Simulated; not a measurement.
# SiO2 (P2_1): the dielectric response by several routes, part 2 of 2

How strongly does SiO2 (P2_1) screen? Routes: perturbation theory, a sum over states and the RPA step of G0W0.

Linear response on LDA, plane waves, PAW. Known limits of the many-body steps: not at the basis limit; coarse k mesh.

So far. Step 2 (Response to a homogeneous field): One over ε∞ averages 0.44, above the quarter of exact exchange in PBE0, which should therefore fall short. Step 3 (Independent-particle spectrum): The sum gives ε∞ = 2.39, 2.40 and 2.38 without local fields.

### 4. RPA screening from the G0W0 run

G0W0 replaces the xc potential by the self-energy, built once from these orbitals. Only a window of levels is corrected, while the sums run over the empty bands that the input names. This step takes PAW set soft_1 files.

This step: G0W0 on LDA, plane waves, PAW; PAW set soft_1.

input.yaml

```yaml
crystal:
  lattice:
    - [4.9307837218, 0.0, 0.0]
    - [0.0, 8.17971366, 0.0]
    - [-2.3780493166, 0.0, 4.4040313598]
  atoms:
    - { symbol: Si, position: [0.58146214, 0.9377826, 0.34949101] }
    - { symbol: Si, position: [0.74575334, 0.56365971, 0.3062191] }
    - { symbol: Si, position: [0.41853786, 0.4377826, 0.65050899] }
    - { symbol: Si, position: [0.25424666, 0.06365971, 0.6937809] }
    - { symbol: O, position: [0.45117988, 0.94626616, 0.59021594] }
    - { symbol: O, position: [0.65077594, 0.75068899, 0.3094447] }
    - { symbol: O, position: [0.10910545, 0.54541515, 0.53409971] }
    - { symbol: O, position: [0.67750332, 0.51128639, 0.96943849] }
    - { symbol: O, position: [0.54882012, 0.44626616, 0.40978406] }
    - { symbol: O, position: [0.34922406, 0.25068899, 0.6905553] }
    - { symbol: O, position: [0.89089455, 0.04541515, 0.46590029] }
    - { symbol: O, position: [0.32249668, 0.01128639, 0.03056151] }
kpoints:
  mp_grid: { grid: [4, 2, 4] }
hamiltonian:
  xc: lda
  pseudopotentials: { kind: paw, paw: { folder: soft_1 }, xc_functional: pbe }
scf:
  occupations: { method: fixed }
gw:
  n_empty_bands: 974
  ecut_chi: 180.0
  qp_bands: [v4, c4]
  qp_kpoints: band_edges
  screening: { model: contour_deformation }
```

Run with:

```sh
$ dft run input.yaml --threads 3 --pin off --max-ram 92160MiB --backend cuda --events-out ev --progress --plain --runs-dir out --devices 1 --max-vram 13GiB
```

Numbers of over 12 decimals in the logs are rounded to 6 here.

The log of the run:

```text
GPUs: using 1 of 1 available (devices: 1).
[...]
GPU FFT provider: cuFFT
GPU libraries: cuBLAS 13.8.2, cuFFT 12.4.0, cuSOLVER 12.3.4
Crystal: 12 atoms, lattice volume = 177.625 Å³
Basis set: ecut = 420 eV, 3479 PW (Γ)
Bands: 44, of which v1, the nominal top of the filled ones, is band 32 counted from 1 (31 counted from 0)
Symmetry: 2 space group operations
[...]
k-points: 20 of 32
[...]
0    36      9.5894    -6.0156    -3.9413   -11.8351  0.8603    11.4906    11.4676  root
[...]
19    33      8.9359    -7.1104    -3.5730   -12.3895  0.8603    10.6604    10.6420  root
    19    34      8.9359    -7.1104    -3.5730   -12.3895  0.8603    10.6604    10.6420  root
    19    35      9.4016    -6.8595    -3.4489   -11.9954  0.8601    11.1069    11.0886  root
    19    36      9.4016    -6.8595    -3.4489   -11.9954  0.8601    11.1069    11.0886  root
[key lines of the parts left out:]
SCF converged after 10 iterations
Free energy (F): -6890.758607 eV
Fermi energy:    0.723056 eV
```

The job ended after 2.4 min (1 × NVIDIA H100 80GB HBM3 (shared by 6 runs) with 3 threads of AMD EPYC 7R13 (Zen 3), shared host; peak memory 5.3 GiB).

Numbers from this step:

* bands summed: 1006
* RPA ε∞ on this mesh (eigenvalues): 2.175, 2.177, 2.182
* plane waves in the screening matrix: 985
* G0W0 gap on the mesh: 8.733 eV
* k of the valence top: 0, 0, 0
* k of the conduction bottom: 0, 0, 0
* starting gap on the mesh: 5.511 eV
* least direct G0W0 gap on the computed points: 8.733 eV

The gap on the mesh goes from 5.51 eV to 8.73 eV, a correction of +3.22 eV. Between the two edge states, bare exchange in place of the xc potential would open the gap by 10.32 eV, and correlation takes back 7.10 eV.

Mean over the mesh in bins of 0.25 1/Å. Table of static inverse dielectric function, diagonal by length of q+G:

```
length of q+G (Å⁻¹)  static inverse dielectric function, diagonal
               0.36                                         0.480
               0.52                                         0.496
               0.78                                         0.537
               1.02                                         0.578
               1.28                                         0.626
               1.53                                         0.671
               1.75                                         0.710
               2.00                                         0.749
               2.26                                         0.784
               2.51                                         0.813
               2.75                                         0.839
               3.00                                         0.860
               3.24                                         0.879
               3.50                                         0.896
               3.75                                         0.909
               4.00                                         0.920
               4.25                                         0.930
               4.50                                         0.939
               4.75                                         0.946
               5.00                                         0.953
               5.25                                         0.960
               5.50                                         0.965
               5.75                                         0.971
               6.00                                         0.975
               6.25                                         0.979
               6.50                                         0.983
               6.75                                         0.986
```

### 5. The values together

Times are wall times on 1 × NVIDIA H100 80GB HBM3 (shared by 6 runs) with 3 threads of AMD EPYC 7R13 (Zen 3), shared host, good to a factor of about two.

```csv
method,mesh,"ε∞, low",middle,high,mean,time
perturbation theory (local fields and xc kernel),6×4×6,2.25,2.25,2.26,2.26,36 s
sum over states (no local fields),6×4×6,2.38,2.39,2.40,2.39,90 s
"RPA with local fields, on the GW mesh",4×2×4,2.18,2.18,2.18,2.18,2.4 min
```

### 6. Results

| Item | Value |
| --- | --- |
| perturbation theory (local fields and xc kernel) | 2.25, 2.25, 2.26 |
| sum over states (no local fields) | 2.38, 2.39, 2.40 |
| RPA with local fields, on the GW mesh | 2.18, 2.18, 2.18 |

Mean Born effective charge: Si1 3.36, Si2 3.36, O5 -1.66, O6 -1.73, O7 -1.68, O8 -1.66 e. The most distinct maxima of the ε₂ (xx) lie at 9.4, 13.0 and 14.4 eV, the highest at 9.4 eV. The loss function (xx) has its highest peak at 23.2 eV. The sum without local fields gives 2.39 in the mean against 2.26 by perturbation theory; local fields lower ε∞ and the xc kernel gives part of it back, though the sum also carries the error of its own mesh. The RPA values on the 4×2×4 mesh average 0.97 times those of perturbation theory (means 2.18 and 2.26). Without the xc kernel RPA should lie a little lower, as the mean does. LDA usually puts the gap too low, which tends to raise ε∞. Ions are clamped, so the lattice part of the static constant is not in these numbers.

[Paths, hosts, dates, memory and timing lines, banners, echoed tables and standing remarks are left out of the program output.]

[Logs are printed without paths, hosts, clocks, repeated set-up lines and the standing remarks that a program may print on its own settings, such as how far it seeks lower states.]

[Runs of the session that timed out or met a known fault of the program may be left out.]

[Cells called generated may have been cut or substituted from an entry of the Crystallography Open Database or the Materials Project.]

[Hosts, paths, dates, database ids (printed as entryN), source tags and the programs' standing remarks are cut or masked in the printed files.]
